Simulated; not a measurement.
# MgSc2S4 (Fd-3m): C_S, q = 0, part 2 of 2

Wanted: the geometry of C_S at charge 0 in MgSc2S4 (Fd-3m), and the states that it brings. We take a cell of 56 host atoms with 1 S taken out and 1 C put in.

Plane-wave PAW DFT, PBEsol; relaxation and single points of a defect supercell.

So far: Starting point; Relaxing the atoms, PBEsol.

## 3. Single point on the relaxed structure

Level of this step: plane-wave PAW DFT, PBEsol; single point of a neutral defect supercell on the structure relaxed with PBEsol.

Defect states can disperse in a cell of this size, so the energy is taken again at a 2×2×2 shifted mesh, on the relaxed structure. This run also reports how far each state near the gap is spread.

The sampling is now a 2×2×2 shifted mesh.

Input file q0.point/input.yaml:

```yaml
crystal:
  checkpoint: "../q0.relax_smeared.run"
  host: checkpoint
basis:
  ecutwfc: 420
  xc_grid: 2
hamiltonian:
  xc: pbesol
kpoints:
  mp_grid: { grid: [2, 2, 2], shift: [0.5, 0.5, 0.5] }
scf:
  occupations: { method: fermi_dirac, width: 0.01 }
  max_iter: 60
output:
  forces: true
  eigenvalues: true
  charged_corrections:
    epsilon: 6.61
    static_epsilon: 15.67
    defect_position: [0.383083, 0.616917, 0.616917]
  eigenstates: { localisation: true }
  populations: true
  band_densities: [{ bands: [v1, v1] }, { bands: [c1, c1] }]
  write_density: true
  write_potential: true
  volumetric_format: npy
checkpoint:
  read: "../q0.relax_smeared.run"
  write: "../q0.point.run"
  compress: false
  write_wavefunctions: false
  write_every: 100000
```

The run is started by

```sh
dft run input.yaml --threads 4 --pin off --max-ram 7536MiB --backend cpu --events-out ev --progress --plain --runs-dir out
```

Numbers of over 12 decimals in the logs are rounded to 6 here.

The log of the run:

```text
[...]
crystal.checkpoint: the structure is that of <dir>, a `relax` run, at its step 7: its result, under pbesol at a charge of 0 e; 56 atoms read, 0 with a starting moment; crystal.structure_sha256 for this input is
[...]
Crystal: 56 atoms, lattice volume = 1184.527 Å³
Basis set: ecut = 420 eV, 23031 PW (Γ), exchange–correlation on 144×144×144 points (8 copies of the dense FFT grid, shifted against one another)
Bands: 279, of which v1, the nominal top of the filled ones, is band 223 counted from 1 (222 counted from 0)
Symmetry: 1 space group operations
[...]
k-points: 4 of 8 (time reversal used)
[...]
Stability of the state it starts from, as read at its close in the unpolarized treatment: not read negative (Ritz values of 1 − χ₀K, real part plus size of imaginary part, from 1.9 to 3.0, by its mixing steps under no symmetry)
[...]
SCF iter  19: F=-76852.118300 eV  HF=-76852.118300 eV  |F-HF|=8.09e-8  |Δ(HF+E_count)|=   1.38e-8  Δρ=1.72e-6  dr2=9.47e-8  ethr=2.24e-11  ⟨swp⟩=13.2  Hψ=7577  notcnv=0
SCF 1 converged in 19 iterations: F = -76852.118300 eV  dr2 = 9.47e-8
[...]
SCF converged after 19 iterations
Free energy (F): -76852.118300 eV
[...]
Internal energy: -76852.107879 eV  (E = F + TS)
E sigma→0 (E₀):  -76852.113090 eV
Entropy (-TS):   -0.010421 eV (-0.186 meV/atom)
Fermi energy:    5.889059 eV
[...]
--- Forces (eV/Å), atoms counted from 1 ---
  atom   1  Mg     0.00907628     0.00881213     0.00977541
  atom   2  Mg     0.01741255    -0.04283204    -0.04489918
  [... 3 atoms left out ...]
  atom   6  Mg     0.00957705     0.01084741     0.01110594
  [... 5 atoms left out ...]
  atom  12  Sc    -0.11830684    -0.09233724    -0.09385918
  atom  13  Sc     0.05314590    -0.10659467     0.11880560
  [... 4 atoms left out ...]
  atom  18  Sc     0.05072929     0.11877632    -0.09630621
  [... 7 atoms left out ...]
  atom  26  C      0.01550836     0.04656655     0.03471950
  [... 2 atoms left out ...]
  atom  29  S     -0.03005607    -0.05220458    -0.00577578
  atom  30  S     -0.03189512    -0.00880557    -0.05437150
  [... 9 atoms left out ...]
  atom  40  S      0.06901299    -0.00115549     0.01945623
  atom  41  S     -0.00957281     0.06169444     0.05824136
  [... 13 atoms left out ...]
  atom  55  S      0.07377171     0.01698815     0.00207222
  [... 1 atom left out ...]
  max |Σ_I F_I| component: 1.00e-4 eV/Å
--- Band table (eV) ---
[...]
[... further k-points left out ...]
--- Löwdin populations: 56 sites ---
  site symbol       q [e]
     0     Mg      8.5574
     1     Mg      8.5607
  [... 3 atoms left out ...]
     5     Mg      8.5655
  [... 5 atoms left out ...]
    11     Sc     10.1902
    12     Sc     10.2072
  [... 4 atoms left out ...]
    17     Sc     10.2061
  [... 7 atoms left out ...]
    25      C      4.9718
  [... 2 atoms left out ...]
    28      S      6.7033
    29      S      6.7034
  [... 9 atoms left out ...]
    39      S      6.6748
    40      S      6.6799
  [... 13 atoms left out ...]
    54      S      6.6745
  [... 1 atom left out ...]
  spilling = 0.004943 (of n_electrons = 446.000000)
--- Band densities, each state counted as filled ---
  window                                       electrons  max residual (eV)  cut levels
  bands: [v1, v1]                               2.000000             7.2e-9           0
  bands: [c1, c1]                               2.000000             1.8e-7           0
```

Wall time 89 s (4 threads of Intel Xeon 6975P-C (Granite Rapids), shared host); peak memory 5.4 GiB.

Under PBEsol at a 2×2×2 shifted mesh the largest force component on this structure is 0.12 eV/Å, so it isn't at rest in these settings.

From eigenstates.tsv, first k-point; energies on the run's zero. The participation number counts the atoms that a state is spread over, of 56; bands count from 0.

```csv
spin,band,energy (eV),occupation,participation,largest share on,share
both,217,5.282,2.00,25.2,C26,0.11
both,218,5.415,2.00,32.0,S30,0.06
both,219,5.530,2.00,20.4,C26,0.15
both,220,5.582,2.00,27.8,C26,0.09
both,221,5.696,2.00,4.9,C26,0.44
both,222,5.815,2.00,16.1,C26,0.21
both,223,5.914,0.16,7.4,C26,0.34
both,224,7.726,0.00,34.2,Sc11,0.05
both,225,7.837,0.00,23.6,Sc16,0.09
both,226,7.841,0.00,27.2,Sc24,0.06
both,227,7.996,0.00,27.9,Sc23,0.08
```

Valence electrons by atom (Löwdin), nearest atoms first, with the excess over far atoms of the same element, which can also hold differences between inequivalent host sites (the log counts sites from 0):

```csv
atom,distance from the centre (Å),electrons,excess
C26,0.25,4.972,-
Mg6,1.97,8.565,0.006
Sc13,2.35,10.207,0.035
Sc18,2.35,10.206,0.034
Sc12,2.37,10.190,0.018
S55,3.48,6.674,-0.024
S40,3.49,6.675,-0.024
S41,3.54,6.680,-0.019
```

Valence density in the ac plane at fractional y = 0.617, through the centre, with atoms of Sc and C and S within 0.45 Å of it. It is the smooth field of the valence electrons, not physical close to the nuclei.

Values in e/Å³, 13 rows by 16 columns, each cell a mean:
```
0.3 0.7 0.8 0.3 0.1 0.0 0.0 0.1 0.2 0.5 0.6 0.3 0.1 0.8 1.2 0.2
0.6 0.9 0.8 0.6 0.1 0.0 0.0 0.0 0.3 1.0 0.8 0.8 0.4 4.1 5.7 1.0
0.2 0.6 0.7 0.3 0.1 0.0 0.0 0.0 0.2 0.7 0.8 0.4 0.2 1.1 1.6 0.3
0.1 0.1 0.1 0.1 0.1 0.2 0.2 0.1 0.1 0.6 0.5 0.1 0.3 0.6 0.6 0.2
0.1 0.0 0.0 0.0 0.1 0.7 1.2 0.6 0.8 5.1 3.9 0.4 0.6 0.9 0.9 0.4
0.1 0.0 0.0 0.0 0.1 0.7 1.3 0.7 0.5 2.6 1.9 0.2 0.4 0.8 0.8 0.3
0.1 0.2 0.2 0.1 0.1 0.5 0.8 0.3 0.2 0.4 0.4 0.2 0.1 0.1 0.1 0.1
0.3 0.9 0.9 0.6 0.4 4.0 5.2 0.8 0.6 0.9 0.9 0.4 0.1 0.0 0.0 0.0
0.3 0.9 0.9 0.7 0.3 1.9 2.6 0.4 0.5 0.9 0.9 0.4 0.1 0.0 0.0 0.0
0.1 0.4 0.5 0.2 0.2 0.3 0.3 0.1 0.1 0.2 0.2 0.1 0.1 0.1 0.1 0.1
0.2 1.7 2.5 0.4 0.4 0.9 0.9 0.4 0.1 0.0 0.0 0.0 0.2 0.7 0.8 0.5
0.4 3.8 5.4 0.9 0.5 0.9 0.9 0.5 0.1 0.0 0.0 0.0 0.3 0.9 0.7 0.8
0.1 0.5 0.7 0.2 0.1 0.3 0.3 0.2 0.1 0.1 0.1 0.1 0.1 0.5 0.7 0.4
```
Columns run along a (10.6 Å), rows up along c (10.6 Å). Atoms in or near the plane, at fractional coordinates: Sc at (0.13, 0.12), Sc at (0.61, 0.63), Sc at (0.37, 0.39), Sc at (0.88, 0.87), C at (0.40, 0.60), S at (0.88, 0.11), S at (0.37, 0.14), S at (0.86, 0.63), S at (0.12, 0.88), S at (0.62, 0.38), S at (0.13, 0.37), S at (0.63, 0.87).

Electrostatic potential energy in the ac plane at fractional y = 0.617, through the centre, with atoms of Sc and C and S within 0.45 Å of it. With pseudopotentials it is smooth inside the atoms' cores, unlike the true potential.

Ten even steps from '0' (-45 eV) to '9' (11 eV), each cell a mean:
```
998778999999999999889999877789
985335899999999987445898642368
862333799999999984232687400047
873224899999999984222688500047
997667999999999997546898754578
999999998999999999889999988899
999999998999999987778999877899
999999999998899863236898533589
999999999972158740004787333269
999999999950038850015898422479
999999999985479975457899866899
999999999988899998889999999999
999889999765679998778999999999
987446898510158873235899999999
984232687400047852433899999999
984233688631368873225899999999
997546899877789997678999999999
999888999998999999999999999999
998778899876799999999999999999
975224788522379999999999864479
862001688423269999999999623237
863002688633479999999999623237
986446899987899999999999854468
998888999999999999999999988899
```
Columns run along a (10.6 Å; values clipped at the 3rd and 97th percentile), rows up along c (10.6 Å). Atoms in or near the plane, at fractional coordinates: Sc at (0.13, 0.12), Sc at (0.61, 0.63), Sc at (0.37, 0.39), Sc at (0.88, 0.87), C at (0.40, 0.60), S at (0.88, 0.11), S at (0.37, 0.14), S at (0.86, 0.63), S at (0.12, 0.88), S at (0.62, 0.38), S at (0.13, 0.37), S at (0.63, 0.87).

From the caveats of place-levels on the PBEsol run of this state at a 2×2×2 shifted mesh, each cut to its opening words:

- charge 0: its displacements don't fall off away from the defect: farther atoms stand 0.016 Å off the host's places

## 4. Outcome

- charge: 0
- total moment: none, the run has no spin polarisation
- energy over the lowest state of this charge, uncorrected: 0.32 eV
- energy gained in the first finished relaxation of this state as set up: 1.34 eV, from the randomly displaced start
- largest displacement from the ideal sites: 0.46 Å
- neighbours of C26: Sc 2.22, Sc 2.22, Mg 2.22, Sc 2.26, S 3.29, S 3.29, S 3.34 Å
- move of C26 off its site: 0.24 Å
- states at the filling edge: filled in part

At charge 0 the cell relaxes by 1.34 eV from its start (a figure that depends in part on that start) in its first finished relaxation; after the last one (PBEsol) atoms stand up to 0.46 Å from the ideal sites. place-levels (PBEsol) holds charge 0 at 2 μB (lowest) and 0 μB (0.32 eV over the lowest), and puts (0/−1) at 0.45 eV above the valence top, with a gap of 1.46 eV. Another run of this charge, with another spin or start, lies 0.32 eV lower under PBEsol at a 2×2×2 shifted mesh, so this is not the ground state. The energy fell by 1.339 eV from the randomly displaced start; against the sites as typed, Mg6 ends farthest off, by 0.46 Å, once the mean shift is taken out. Under PBEsol at a 2×2×2 shifted mesh, some levels at the filling edge are filled in part, under a smearing of 0.01 eV. Fixed occupations did not converge here, and a width of 0.01 eV did. Limits: PBEsol makes the gap too small and tends to spread out bound carriers; force components of up to 0.12 eV/Å remain in a run at the final settings.

[Logs are printed without paths, hosts, clocks, repeated set-up lines and the standing remarks that a program may print on its own settings, such as how far it seeks lower states.]

[Hosts, paths, dates, database ids (printed as entryN), source tags and the programs' standing remarks are cut or masked in the printed files.]

[A defect's name tells the site on which it was built; relaxed atoms can leave that site.]

[For some hosts the program warned that the k-mesh of the response run may be too coarse for force constants and the static dielectric constant; such warnings are not shown here.]
